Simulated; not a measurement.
## The vacancy V_N in GaN (P6_3mc) at charge +2

How does the lattice of GaN (P6_3mc) respond to V_N at charge +2, and which states lie at the filling edge? The model is a cell of 72 host atoms with 1 N taken out.

Main program and level: unnamed code; plane-wave PAW DFT, r2SCAN and HSE06; relaxation and single points of a defect supercell at fixed charge in a uniform background.

## (1) Starting point

The cell holds 71 atoms: 36 Ga and 35 N. Its edges and angles: a = 9.550 Å, b = 9.550 Å, c = 10.368 Å, α = 90.0°, β = 90.0°, γ = 120.0°. It derives from GaN (space group P6_3mc). Nearest the centre at fractional (0.556, 0.444, 0.438): Ga57 at 1.95 Å, Ga26 at 1.95 Å, Ga34 at 1.95 Å, Ga33 at 1.95 Å, N59 at 3.18 Å, N28 at 3.18 Å, N35 at 3.18 Å, N32 at 3.18 Å. The cell carries charge +2.

Coordinates:

```xyz
71
Lattice="9.5498 0.0000 0.0000 -4.7749 8.2704 0.0000 0.0000 0.0000 10.3677" Properties=species:S:1:pos:R:3 pbc="T T T"
Ga    1.5916    0.9189    2.5873
Ga    0.0000    1.8378    5.1792
N     1.5916    0.9189    4.5405
N     0.0000    1.8378    1.9486
Ga    1.5916    0.9189    7.7711
Ga    0.0000    1.8378   10.3630
N     1.5916    0.9189    9.7243
N     0.0000    1.8378    7.1324
Ga    0.0000    3.6757    2.5873
Ga   -1.5917    4.5947    5.1792
N     0.0000    3.6757    4.5405
N    -1.5917    4.5947    1.9486
Ga    0.0000    3.6757    7.7711
Ga   -1.5917    4.5947   10.3630
N     0.0000    3.6757    9.7243
N    -1.5917    4.5947    7.1324
Ga   -1.5917    6.4325    2.5873
Ga   -3.1833    7.3515    5.1792
N    -1.5917    6.4325    4.5405
N    -3.1833    7.3515    1.9486
Ga   -1.5917    6.4325    7.7711
Ga   -3.1833    7.3515   10.3630
N    -1.5917    6.4325    9.7243
N    -3.1833    7.3515    7.1324
Ga    4.7750    0.9189    2.5873
Ga    3.1832    1.8378    5.1792
N     4.7750    0.9189    4.5405
N     3.1832    1.8378    1.9486
Ga    4.7750    0.9189    7.7711
Ga    3.1832    1.8378   10.3630
N     4.7750    0.9189    9.7243
N     3.1832    1.8378    7.1324
Ga    3.1833    3.6757    2.5873
Ga    1.5916    4.5947    5.1792
N     1.5916    4.5947    1.9486
Ga    3.1833    3.6757    7.7711
Ga    1.5916    4.5947   10.3630
N     3.1833    3.6757    9.7243
N     1.5916    4.5947    7.1324
Ga    1.5917    6.4325    2.5873
Ga    0.0000    7.3515    5.1792
N     1.5917    6.4325    4.5405
N     0.0000    7.3515    1.9486
Ga    1.5917    6.4325    7.7711
Ga    0.0000    7.3515   10.3630
N     1.5917    6.4325    9.7243
N     0.0000    7.3515    7.1324
Ga    7.9582    0.9189    2.5873
Ga    6.3666    1.8378    5.1792
N     7.9582    0.9189    4.5405
N     6.3666    1.8378    1.9486
Ga    7.9582    0.9189    7.7711
Ga    6.3666    1.8378   10.3630
N     7.9582    0.9189    9.7243
N     6.3666    1.8378    7.1324
Ga    6.3666    3.6757    2.5873
Ga    4.7749    4.5947    5.1792
N     6.3666    3.6757    4.5405
N     4.7749    4.5947    1.9486
Ga    6.3666    3.6757    7.7711
Ga    4.7749    4.5947   10.3630
N     6.3666    3.6757    9.7243
N     4.7749    4.5947    7.1324
Ga    4.7749    6.4325    2.5873
Ga    3.1833    7.3515    5.1792
N     4.7749    6.4325    4.5405
N     3.1833    7.3515    1.9486
Ga    4.7749    6.4325    7.7711
Ga    3.1833    7.3515   10.3630
N     4.7749    6.4325    9.7243
N     3.1833    7.3515    7.1324
```

The host's dielectric constants go in as inputs: (5.83, 5.83, 6.02) for the electrons alone, (10.10, 10.10, 11.19) with the ions, computed on the host (DFPT, PBEsol).

The cell's shortest repeat is 9.5 Å.

Spin is on, and the cell's moment is fixed at 1 μB.

## (2) Relaxing the atoms, r2SCAN

Each atom starts 0.05 Å or so off its site in a random direction: a symmetric start keeps its symmetry, and would miss off-centre moves and Jahn–Teller distortions. Forces are taken at one point at (¼, ¼, ¼). The cell holds 2 electrons fewer than the neutral one, with a uniform background that keeps it neutral on the whole. The electron count is odd, so at least one spin is unpaired; this run locks the moment at 1 μB.

qp2_M1.relax/input.yaml

```yaml
crystal:
  lattice:
    - [3.18327261, 0.0, 0.0]
    - [-1.5916363, 2.75679494, 0.0]
    - [0.0, 0.0, 5.18383173]
  atoms:
    - { symbol: Ga, position: [0.666667, 0.333333, 0.499106] }
    - { symbol: Ga, position: [0.333333, 0.666667, 0.999106] }
    - { symbol: "N", position: [0.666667, 0.333333, 0.875894] }
    - { symbol: "N", position: [0.333333, 0.666667, 0.375894] }
  supercell: [3, 3, 2]
  defects: [{ vacancy: 34 }]
total_charge: 2
basis:
  ecutwfc: 500
  xc_grid: 2
hamiltonian:
  xc: r2scan
  pseudopotentials: { kind: paw, paw: { folder: soft_1 } }
kpoints:
  mp_grid: { grid: [1, 1, 1], shift: [0.25, 0.25, 0.25] }
magnetization:
  spin_polarized: true
  initial_magnetization: 1
  spin_locking: { lock_magnetization: hard }
scf:
  occupations: { method: fixed }
  max_iter: 80
output:
  forces: true
  charged_corrections:
    epsilon: [5.83, 5.83, 6.02]
    static_epsilon: [10.1, 10.1, 11.19]
    defect_position: [0.555556, 0.444444, 0.437947]
relax:
  f_tol: 0.02
  max_steps: 60
  random_displacement: { amplitude: 0.05, seed: 2140 }
checkpoint:
  write: "../qp2_M1.relax.run"
  compress: false
  write_wavefunctions: true
  write_every: 100000
```

Run with:

```
dft run input.yaml --threads 32 --pin off --max-ram 84787MiB --backend cuda --events-out ev --progress --plain --runs-dir out --max-vram 78GiB
```

Numbers of over 12 decimals in the logs are rounded to 6 here.

The log of the run:

```text
[... repeated set-up lines and file paths are left out, and long positions are rounded to six places ...]
Warning: This run holds its total moment fixed (magnetization.spin_locking.lock_magnetization: hard) and mixes its density by anderson or broyden (scf.mixing.algorithm, typed or taken by auto). [...]
Engine: dft, aarch64-unknown-linux-gnu
Pseudopotentials: kind: paw
Pseudopotential: Ga, paw, valence charge 13, recommended cutoff 500 eV (meta_gga), soft_1/Ga.paw
Pseudopotential: N, paw, valence charge 5, recommended cutoff 500 eV (meta_gga), soft_1/N.paw
Functional definition: r2SCAN
  parameter k0 = 0.174
  parameter k1 = 0.065
  parameter a1 = 4.9479
  exchange = r2scan_x(k0 = k0, k1 = k1, a1 = a1)
  correlation = r2scan_c
[...]
Crystal: 71 atoms, lattice volume = 818.845 Å³
Basis set: ecut = 500 eV, 20899 PW (Γ), exchange–correlation on 144×144×160 points (8 copies of the dense FFT grid, shifted against one another)
Bands: 392, of which v1, the nominal top of the filled ones, is band 321 counted from 1 (320 counted from 0)
Symmetry: 1 space group operations
k-points: 1
Non-local potential: Ga, projectors of the file, l = 0: 2, l = 1: 2, l = 2: 3, l = 3: 1
Non-local potential: N, projectors of the file, l = 0: 2, l = 1: 2, l = 2: 1
PAW form: soft (Blöchl's): semilocal exchange-correlation on the pseudo side does not see the compensation charge
PAW frozen core: Ga, regenerated for the run's functional (the file was generated under x = pbe(κ = 0.804, μ = 0.219515), c = pbe(β = 0.066725))
PAW frozen core: N, regenerated for the run's functional (the file was generated under x = pbe(κ = 0.804, μ = 0.219515), c = pbe(β = 0.066725))
PAW one-centre angular grid: Ga, 590 points (default); XC on 160 Gauss nodes
PAW one-centre angular grid: N, 302 points (default); XC on 160 Gauss nodes
Initial density: superposition of atomic densities (chi_scale 0.1, normalization cell, long waves kept (reshape's long-wave potential 0.24 eV rms))
Starting moments: Σ|m| = 1 μB on 71 of 71 sites
Initial wavefunctions: pseudopotential atomic-orbital guess
[...]
Functional: x = r2scan, c = r2scan; τ floored in thin density (d = 2e-4 eV/Å³)
SCF iter   1: F=—  HF=-150002.615716 eV  |Δ(HF+E_count)|=         —  Δρ=6.26e-2 (↑6.08e-2 ↓6.26e-2)  dr2=9.50e1  dr2_τ=2.44e0  dr2_m=5.11e-2  M=1.000 μB ∫|m|=1.055 μB  Hψ=2043
preconditioner: auto → Resta (q_TF=auto, 2.619 Å⁻¹)  ε∞=4.3  [insulator: Δε(μ)=0.904 eV  Ē_g=18.004 eV  n_scr=236 (ndim 8)  ℏωp=32.9 eV  f_vac=0.000  ε∞_Penn≈4.3]
spin=Collinear: Resta preconditioning applied to the charge; magnetization (m = ρ↑ − ρ↓) channel mixes plain (no charge-response kernel on spin).
SCF iter   2: F=—  HF=-149985.674310 eV  |Δ(HF+E_count)|=    1.69e1  Δρ=3.93e-2 (↑3.93e-2 ↓3.88e-2)  dr2=3.38e1  dr2_τ=1.33e-1  dr2_m=1.42e-3  M=1.000 μB ∫|m|=1.146 μB  Hψ=1489  κ⁻¹=1.0e0(r=1)
[...]
SCF iter  15: F=-149981.671820 eV  HF=-149981.671820 eV  |Δ(HF+E_count)|=   2.25e-6  Δρ=9.46e-6 (↑8.50e-6 ↓9.46e-6)  dr2=2.15e-6  dr2_τ=1.03e-8  dr2_m=3.99e-8  M=1.000 μB ∫|m|=1.176 μB  Hψ=2073
SCF 1 converged in 15 iterations: F = -149981.671820 eV  dr2 = 2.15e-6
  greatest PAW one-centre occupation: 0.994 electrons in one spin orbital (limit 2), on the Ga atom at site 1 (counted from 0), in its partial waves of l = 2
relax step   1: F+E_penalty+E_count = -149981.67181981 eV  Δ(F+E_penalty+E_count) = +0.000e0 eV  max|allowed force component| = 2.077e0 eV/Å  Δτ_max = 0.0000 Å  (15 SCF iters, dr2 threshold 1.00e-5 eV, accepted)
[... the SCF cycles and remarks between the steps are left out from here to the last step ...]
relax step   2: F+E_penalty+E_count = -149983.41547065 eV  Δ(F+E_penalty+E_count) = -1.744e0 eV  max|allowed force component| = 1.050e0 eV/Å  Δτ_max = 0.1337 Å  (8 SCF iters, dr2 threshold 1.00e-4 eV, accepted)
relax step   3: F+E_penalty+E_count = -149983.89261555 eV  Δ(F+E_penalty+E_count) = -4.771e-1 eV  max|allowed force component| = 7.791e-1 eV/Å  Δτ_max = 0.1950 Å  (8 SCF iters, dr2 threshold 6.89e-5 eV, accepted)
relax step   4: F+E_penalty+E_count = -149984.06975042 eV  Δ(F+E_penalty+E_count) = -1.771e-1 eV  max|allowed force component| = 1.288e-1 eV/Å  Δτ_max = 0.0919 Å  (7 SCF iters, dr2 threshold 1.00e-4 eV, accepted)
relax step   5: F+E_penalty+E_count = -149984.07270857 eV  Δ(F+E_penalty+E_count) = -2.958e-3 eV  max|allowed force component| = 1.907e-2 eV/Å  Δτ_max = 0.0207 Å  (8 SCF iters, dr2 threshold 1.04e-6 eV, accepted)
[...]
SCF 6 converged in 3 iterations: F = -149984.072709 eV  dr2 = 3.20e-8
relax step   6: F+E_penalty+E_count = -149984.07270875 eV  Δ(F+E_penalty+E_count) = -1.806e-7 eV  max|allowed force component| = 1.912e-2 eV/Å  Δτ_max = 0.0000 Å  (3 SCF iters, accepted)
[...]
iter 1 solved again at ethr=5.08e-12 eV; its pass at ethr=3.10e-3 eV (dr2=3.26e-8 eV) is discarded
SCF iter   1: F=—  HF=-149984.072709 eV  |Δ(HF+E_count)|=         —  Δρ=1.37e-6 (↑1.37e-6 ↓1.29e-6)  dr2=3.19e-8  dr2_τ=1.32e-10  dr2_m=1.92e-10  M=1.000 μB ∫|m|=1.103 μB  Hψ=2817
[...]
SCF iter   2: F=-149984.072709 eV  HF=-149984.072709 eV  |Δ(HF+E_count)|=   9.43e-9  Δρ=1.03e-6 (↑1.01e-6 ↓1.03e-6)  dr2=1.96e-8  dr2_τ=5.44e-11  dr2_m=1.01e-11  M=1.000 μB ∫|m|=1.103 μB  Hψ=1433
SCF 7 converged in 2 iterations: F = -149984.072709 eV  dr2 = 1.96e-8
[...]
NSCF: frozen V_eff on 1 k-points
the band table was solved once a step of the walk had ended and its energy, with any forces and stress, was formed, with the checks that follow a solve (2816 applications of the Hamiltonian). They found nothing against the state; [...]
SCF converged after 2 iterations
Stability not checked: this state was not tested for a lower state beside it, because the mixer in use, unlike msr1, does not test its closes by its own steps (another_mixer; see scf.mixing.algorithm and scf.lower_state_search)
Magnetization: 1.0000 μB (321.0000 up, 320.0000 down)
Absolute magnetization: 1.1077 μB (∫|ρ↑−ρ↓|, with the PAW one-centre terms)
Spin contamination: 0.0029 ħ² per cell (⟨S²⟩ above its minimum at these occupations)
Per-site moments (μB) at R_I (Å): [(-6.143726847931959e-5, 0.796785), (5.742018391380168e-5, 0.799915), (0.044196, 0.783013), [... 6 left out ...]
Free energy (F): -149984.072709 eV
Harris-Foulkes:  -149984.072709 eV  (|F-HF|=8.93e-9)
Internal energy: -149984.072709 eV  (E = F + TS)
E sigma→0 (E₀):  -149984.072709 eV
Fermi energy:    9.562199 (↑ 9.562199, ↓ 9.028627) eV
--- Per-component energies (eV) ---
  E_band       = -634.428480
  E_kinetic    = 8498.648174
  E_local      = -51725.117959  (includes V_loc(G=0)·N_el)
  E_nonlocal   = -1950.253041
  E_hartree    = 32721.813434
  E_xc         = -4091.894820
  E_vxc        = -4929.086536  (∫ρ·V_xc dr)
  E_paw        = -76952.453105  (= ΣΔE_a)
  E_vpaw       = -16240.723117  (= ΣTr[D̂ρ^β])
  E_aug_tail   = 0.000899  (compensation charges beyond the density's cutoff)
  E_vtau       = 268.476433  (kinetic-family band-sum trace: ∫τ·v_τ [+ j·A + Jᵃ·Aᵃ] dr)
  E_ewald      = -56460.271170
  E_core_change = -24.545120  (= ΣΔE_core)
  E_smearing   = -0.000000  (= −TS)
  E_closure    = -0.000000  (closes the sum)
  E_deformation_potential = 35.919090  (in the stress; not in F)
  Σ components = -149984.072709   (vs F -149984.072709, Δ=0.00e0)
--- Forces (eV/Å), atoms counted from 1 ---
  atom   1  Ga    -0.00150858    -0.00322598    -0.00267611
  atom   2  Ga     0.00256622     0.00238763    -0.00583962
  [... 4 atoms left out ...]
  [... 65 more lines of this table ...]
  max |Σ_I F_I| component: 8.38e-3 eV/Å
--- Charged-cell corrections in eV (Makov–Payne, q = +2.000 e, ε = [10.100, 10.100, 11.190]) ---
  F (periodic)     = -149984.072709  (uncorrected; the corrections below are reported, never added to it)
  E_corr1          = +0.839508  (monopole, q²α_M/2ε̄L, of the cell on which ε is isotropic)
  F Makov-Payne    = -149983.233201  (F + E_corr1; no measured alignment; for a localised charge, not one spread in a band: unchecked)
  no potential alignment in this run, which stands beside a crystal: run the host's input off dft write-host-input, and read the two finished runs by dft place-levels (neither reads a slab, a wire or a sheet, whose cell leaves a vacuum)
--- Band table (eV) ---
  k-point 0 ↑: bands = ["-7.2827", "-7.1134", "-7.0734", "-7.0056", "-6.8615", "-6.7973", "-6.7747", "-6.7506", "-6.7053", "-6.6488", [... rest cut ...]
  k-point 0 ↓: bands = ["-7.2598", "-7.0853", "-7.0514", "-6.9831", "-6.8407", "-6.7819", "-6.7465", "-6.7221", "-6.6647", "-6.6207", [... rest cut ...]
--- Relaxed structure (6 steps of the walk, 6 accepted, 0 SCFs on fresh bases) ---
  F+E_penalty+E_count = -149984.07270875 eV   max|allowed force component| = 1.912e-2 eV/Å
  atoms:
    - { symbol: Ga, position: [0.220170, 0.109916, 0.248662] }
    - { symbol: Ga, position: [0.108578, 0.220572, 0.501488] }
    [... 4 atoms left out ...]
  [... 65 more lines of this table ...]
```

Run time: 8.4 s. Hardware: 1 × NVIDIA GB200 with 32 threads of Arm Neoverse V2, shared host; peak memory 2.3 GiB; 28 s of CPU time.

The steps of the relaxation:

| step | energy less that of the first step (eV) | largest force component (eV/Å) |
| --- | --- | --- |
| 1 | 0.0000 | 2.0774 |
| 2 | -1.7437 | 1.0499 |
| 3 | -2.2208 | 0.7791 |
| 4 | -2.3979 | 0.1288 |
| 5 | -2.4009 | 0.0191 |
| 6 | -2.4009 | 0.0191 |

The atoms that moved most (Å, from the sites as typed, ahead of the random displacement, the mean shift of all atoms taken out):

| atom | dx | dy | dz | length |
| --- | --- | --- | --- | --- |
| Ga33 | 0.000 | 0.003 | -0.260 | 0.260 |
| Ga26 | 0.000 | -0.178 | 0.071 | 0.192 |
| Ga57 | 0.150 | 0.089 | 0.071 | 0.189 |
| Ga34 | -0.135 | 0.075 | 0.063 | 0.167 |
| Ga37 | -0.024 | 0.010 | -0.034 | 0.043 |
| Ga30 | -0.005 | -0.018 | -0.032 | 0.037 |
| Ga61 | 0.011 | 0.011 | -0.032 | 0.036 |
| Ga29 | 0.024 | -0.008 | 0.016 | 0.030 |

The largest force component ends at 0.0191 eV/Å, within the tolerance of 0.02 eV/Å. The energy fell by 2.40 eV, counted from the randomly displaced start.

Neighbours of the ideal centre at the end:

| atom | distance (Å) |
| --- | --- |
| Ga34 | 2.113 |
| Ga57 | 2.130 |
| Ga26 | 2.144 |
| Ga33 | 2.209 |
| N58 | 3.170 |
| N42 | 3.170 |
| N66 | 3.173 |
| N59 | 3.174 |
| N28 | 3.177 |
| N35 | 3.179 |
| N27 | 3.181 |
| N11 | 3.182 |
| N39 | 3.184 |
| N3 | 3.185 |
| N63 | 3.185 |
| N32 | 3.191 |

(Continued in part 2 of 2.)

[Logs are printed without paths, hosts, clocks, repeated set-up lines and the standing remarks that a program may print on its own settings, such as how far it seeks lower states.]

[Hosts, paths, dates, database ids (printed as entryN), source tags and the programs' standing remarks are cut or masked in the printed files.]

[A defect's name tells the site on which it was built; relaxed atoms can leave that site.]

[For some hosts the program warned that the k-mesh of the response run may be too coarse for force constants and the static dielectric constant; such warnings are not shown here.]
